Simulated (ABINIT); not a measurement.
# SiC (F-43m): G0W0 with ABINIT, start to end, part 3 of 3

How does a plane-wave GW calculation on SiC (F-43m) run from the first input to the gap?

ABINIT 10.8.3; LDA and many-body steps on it, plane waves. Known limits of the many-body steps: not at the basis limit.

So far. Step 4 (Empty states on the mesh, 6×6×6 mesh, 89 bands): On this mesh the gap is 1.327 eV. Step 5 (Screening, 6×6×6 mesh, 81 bands, screening to 264 eV): Local fields lower ε∞ by 8 %.

## (6) Self-energy, 6×6×6 mesh, 81 bands, screening to 264 eV

The self-energy is evaluated for the states that the input lists, and the levels follow from it, in one-shot runs by the linearised quasiparticle equation.

This step: G0W0 on LDA, plane waves, norm-conserving pseudopotentials.

run.abi reads:

```
acell 3*1.0 Angstrom
rprim 
  -0.000000000000 2.179000000000 2.179000000000
  2.179000000000 -0.000000000000 2.179000000000
  2.179000000000 2.179000000000 -0.000000000000
ntypat 2
znucl 14 6
natom 2
typat 1 2
xred 
  0.000000000000 0.000000000000 0.000000000000
  0.250000000000 0.250000000000 0.250000000000
pp_dirpath "pseudos"
pseudos "Si.upf, C.upf"
ecut 37
ngkpt 6 6 6
nshiftk 1
shiftk 0 0 0
kptopt 1
chksymbreak 0
istwfk *1
occopt 1
irdwfk 1
optdriver 4
nband 81
gwcalctyp 0
ecutsigx 37
symsigma 1
nkptgw 3
kptgw 
  0.0000000000 0.0000000000 0.0000000000
  0.5000000000 0.5000000000 0.0000000000
  0.5000000000 0.0000000000 0.0000000000
bdgw 
  2 8
  3 6
  3 7
ecuteps 9.7
irdscr 1
ppmodel 1
indata_prefix "in"
outdata_prefix "out"
tmpdata_prefix "tmp"
```

Started as:

```
$ OMP_NUM_THREADS=1 mpirun -n 4 abinit run.abi > log
```

Numbers of over 12 decimals in the logs are rounded to 6 here.

The log of the run:

```text
.Version 10.8.3 of ABINIT. v10.8.2 released Aug 2026.

 Symmetries : space group F-4 3 m (#216); Bravais cF (face-center cubic)
[... echo of the input left out ...]
== DATASET  1 ==================================================================
-   mpi_nproc: 4, omp_nthreads: 1 (-1 if OMP is not activated)

--- !DatasetInfo
iteration_state: {dtset: 1, }
dimensions: {natom: 2, nkpt: 16, mband: 81, nsppol: 1, nspinor: 1, nspden: 1, mpw: 1524, }
cutoff_energies: {ecut:  37.0, pawecutdg:  -1.0, }
electrons: {nelect:   8.00000000E+00, charge:   0.00000000E+00, occopt:   1.00000000E+00, tsmear:   1.00000000E-02, }

 SIGMA: Calculation of the GW corrections

 Based on a program developped by R.W. Godby, V. Olevano, G. Onida, and L. Reining.
 Incorporated in ABINIT by V. Olevano, G.-M. Rignanese, and M. Torrent.
.Using double precision arithmetic ; gwpc =  8

[... cell and pseudopotentials left out ...]
--------------------------------------------------------------------------------

 ==== K-mesh for the wavefunctions ====
 Number of points in the irreducible wedge :    16
[... list of points left out ...]
 Together with 24 symmetry operations and time-reversal symmetry
 yields   216 points in the full Brillouin Zone.

 ==== Q-mesh for screening function ====
 Number of points in the irreducible wedge :    16
[... list of points left out ...]
 Together with 24 symmetry operations and time-reversal symmetry
 yields   216 points in the full Brillouin Zone.

 vcoul_init : cutoff-mode = AUXILIARY_FUNCTION
 q-points for optical limit:   1
     1)      0.000010    0.000020    0.000030
 setmesh: FFT mesh size selected  =    32x   32x   32
          total number of points  =        32768

 Number of electrons calculated from density =    8.0000; Expected =    8.0000
 average of density, n =  0.057292
 r_s =    1.6092
 omega_plasma =   23.0888 [eV]

 === KS Band Gaps ===
  >>>> For spin  1
   Minimum direct gap =   4.5260 [eV], located at k-point      :   0.5000  0.5000  0.0000
   Fundamental gap    =   1.3272 [eV], Top of valence bands at :   0.0000  0.0000  0.0000
                                       Bottom of conduction at :   0.5000  0.5000  0.0000
 SIGMA fundamental parameters:
 PLASMON POLE MODEL  1
 number of plane-waves for SigmaX                 1459
 number of plane-waves for SigmaC and W            181
 number of plane-waves for wavefunctions          1459
 number of bands                                    81
 number of independent spin polarizations            1
 number of spinorial components                      1
 number of k-points in IBZ                          16
 number of q-points in IBZ                          16
 number of symmetry operations                      24
 number of k-points in BZ                          216
 number of q-points in BZ                          216
 number of frequencies for dSigma/dE                 9
 frequency step for dSigma/dE [eV]                0.25
 number of omega for Sigma on real axis              0
 max omega for Sigma on real axis  [eV]           0.00
 zcut for avoiding poles [eV]                     0.10

 EPSILON^-1 parameters (SCR file):
 dimension of the eps^-1 matrix on file            181
 dimension of the eps^-1 matrix used               181
 number of plane-waves for wavefunctions          1459
 number of bands                                    81
 number of q-points in IBZ                          16
 number of frequencies                               2
 number of real frequencies                          1
 number of imag frequencies                          1

 matrix elements of self-energy operator (all in [eV])

 Perturbative Calculation

--- !SelfEnergy_ee
iteration_state: {dtset: 1, }
kpoint     : [   0.000,    0.000,    0.000, ]
spin       : 1
KS_gap     :    6.285
QP_gap     :    7.239
Delta_QP_KS:    0.953
data: !SigmaeeData |
     Band     E0 <VxcDFT>   SigX SigC(E0)      Z dSigC/dE  Sig(E)    E-E0       E
        2   7.107 -14.825 -17.542   1.964   0.791  -0.264 -15.420  -0.596   6.511
        3   7.107 -14.825 -17.542   1.964   0.791  -0.264 -15.420  -0.596   6.511
        4   7.107 -14.825 -17.542   1.964   0.791  -0.264 -15.420  -0.596   6.511
        5  13.392 -13.266  -7.555  -5.257   0.788  -0.269 -12.908   0.358  13.750
        6  14.309 -11.391  -5.848  -5.094   0.805  -0.243 -11.030   0.361  14.671
        7  14.309 -11.391  -5.848  -5.094   0.805  -0.243 -11.030   0.361  14.671
        8  14.309 -11.391  -5.848  -5.094   0.805  -0.243 -11.030   0.361  14.671

--- !SelfEnergy_ee
iteration_state: {dtset: 1, }
kpoint     : [   0.500,    0.500,    0.000, ]
spin       : 1
KS_gap     :    4.526
QP_gap     :    5.674
Delta_QP_KS:    1.148
data: !SigmaeeData |
     Band     E0 <VxcDFT>   SigX SigC(E0)      Z dSigC/dE  Sig(E)    E-E0       E
        3   3.908 -13.522 -17.411   2.786   0.782  -0.279 -14.384  -0.863   3.045
        4   3.908 -13.522 -17.411   2.786   0.782  -0.279 -14.384  -0.863   3.045
        5   8.434 -10.689  -6.404  -3.936   0.819  -0.221 -10.404   0.286   8.719
        6  11.307 -10.929  -5.981  -4.391   0.821  -0.218 -10.472   0.457  11.764

--- !SelfEnergy_ee
iteration_state: {dtset: 1, }
kpoint     : [   0.500,    0.000,    0.000, ]
spin       : 1
KS_gap     :    6.446
QP_gap     :    7.536
Delta_QP_KS:    1.090
data: !SigmaeeData |
     Band     E0 <VxcDFT>   SigX SigC(E0)      Z dSigC/dE  Sig(E)    E-E0       E
        3   6.048 -14.410 -17.552   2.242   0.788  -0.268 -15.120  -0.710   5.338
        4   6.048 -14.410 -17.552   2.242   0.788  -0.268 -15.120  -0.710   5.338
        5  12.493 -12.249  -6.953  -4.823   0.804  -0.244 -11.869   0.380  12.874
        6  14.259 -11.096  -5.446  -5.067   0.809  -0.236 -10.625   0.471  14.730
        7  14.259 -11.096  -5.446  -5.067   0.809  -0.236 -10.625   0.471  14.730

== END DATASET(S) ==============================================================
================================================================================

 -outvars: echo values of variables after computation  --------
           etotal      0.0000000000E+00
            nband          81
             nkpt          16
          spgroup         216
 [... the other variables as echoed above ...]

 Calculation completed.
```

Run time: 13 s. Hardware: 4 MPI ranks of Arm Neoverse V2, shared host; peak memory 0.76 GiB.

Numbers from this step:

```yaml
g0w0_gap_on_the_points_computed: 2.208 eV
starting_gap_on_the_mesh: 1.327 eV
k_of_the_valence_top: 0, 0, 0
k_of_the_conduction_bottom: 0.5, 0.5, 0
z_at_the_valence_top: 0.791
z_at_the_conduction_bottom: 0.819
least_direct_g0w0_gap_on_the_computed_points: 5.674 eV
```

The gap on the mesh goes from 1.33 eV to 2.21 eV, a correction of +0.88 eV.

Limits: finite bands, cutoff and mesh. v1 is the top filled band, c1 the lowest empty one. Levels before and after the correction, in eV, zero at the valence-band top of each column:

|  | conduction bottom | valence top |
| --- | --- | --- |
| Kohn-Sham | 1.33 | 0.00 |
| G0W0 | 2.21 | 0.00 |

|  | level | energy (eV) |
| --- | --- | --- |
| Kohn-Sham | Γ v3-v1 | 0.000 |
| Kohn-Sham | Γ c1 | 6.285 |
| Kohn-Sham | Γ c2-c4 | 7.203 |
| Kohn-Sham | (0.5 0.5 0) v2-v1 | -3.199 |
| Kohn-Sham | (0.5 0.5 0) c1 | 1.327 |
| Kohn-Sham | (0.5 0.5 0) c2 | 4.200 |
| G0W0 | Γ v3-v1 | 0.000 |
| G0W0 | Γ c1 | 7.239 |
| G0W0 | Γ c2-c4 | 8.160 |
| G0W0 | (0.5 0.5 0) v2-v1 | -3.466 |
| G0W0 | (0.5 0.5 0) c1 | 2.208 |
| G0W0 | (0.5 0.5 0) c2 | 5.253 |

## (7) Where the time went

Times are wall times on 4 MPI ranks of Arm Neoverse V2, shared host, good to a factor of about two.

| step | time | share | memory (GiB) |
| --- | --- | --- | --- |
| ground state | 3.2 s | 5 % | 0.25 |
| bands along the symmetry lines | 3.1 s | 5 % | 0.24 |
| empty states on the mesh | 11 s | 19 % | 0.75 |
| screening | 27 s | 48 % | 0.67 |
| self-energy | 13 s | 23 % | 0.76 |

## (8) Outcome

| Quantity | Value |
| --- | --- |
| LDA gap | 1.33 eV, indirect |
| G0W0 gap on the mesh | 2.21 eV |
| GW settings | 6×6×6 mesh, 81 bands, screening to 264 eV, Godby-Needs plasmon pole |
| known limits | not at the basis limit |

What this shows: G0W0 moves the gap on the mesh from 1.33 eV to 2.21 eV (+0.88 eV), with Z of 0.79 and 0.82 at the edges. Local fields lower the RPA ε∞ on this mesh from 7.86 to 7.19. Only 3 of the mesh's irreducible points were corrected, so a valley elsewhere could overtake. The dearest step here is «screening». Against experiment, by G0W0@LDA: the gap of 2.21 eV lies −0.18 eV from the measured 2.39 eV (kind not stated, quoted 2020); the gap of 2.21 eV lies −0.19 eV from the measured 2.4 eV (indirect, 2018). The calculation has static nuclei and no excitons; a measured gap holds zero-point and thermal motion, which mostly lowers it. Bands and cutoff are finite, so the gap is not at the basis limit. The miss can reach some tenths of an eV and take either sign; the mesh is an error of its own. In the G0W0 run levels were corrected at 3 k points alone, so a gap called «on the mesh» is the least over those, and an edge elsewhere would be missed.

[Paths, hosts, dates, memory and timing lines, banners, echoed tables and standing remarks are left out of the program output.]

[Logs are printed without paths, hosts, clocks, repeated set-up lines and the standing remarks that a program may print on its own settings, such as how far it seeks lower states.]

[Runs of the session that timed out or met a known fault of the program may be left out.]

[Hosts, paths, dates, database ids (printed as entryN), source tags and the programs' standing remarks are cut or masked in the printed files.]

[G0W0 gaps are taken among the corrected bands and points alone; a level outside them can change the order at an edge.]

[Where the unnamed code stands beside ABINIT at settings called matched, ABINIT's density can come from a denser mesh and the files from another edition; pairs whose starting gaps differed by over 0.03 eV were left out, so agreement reads better than it is.]
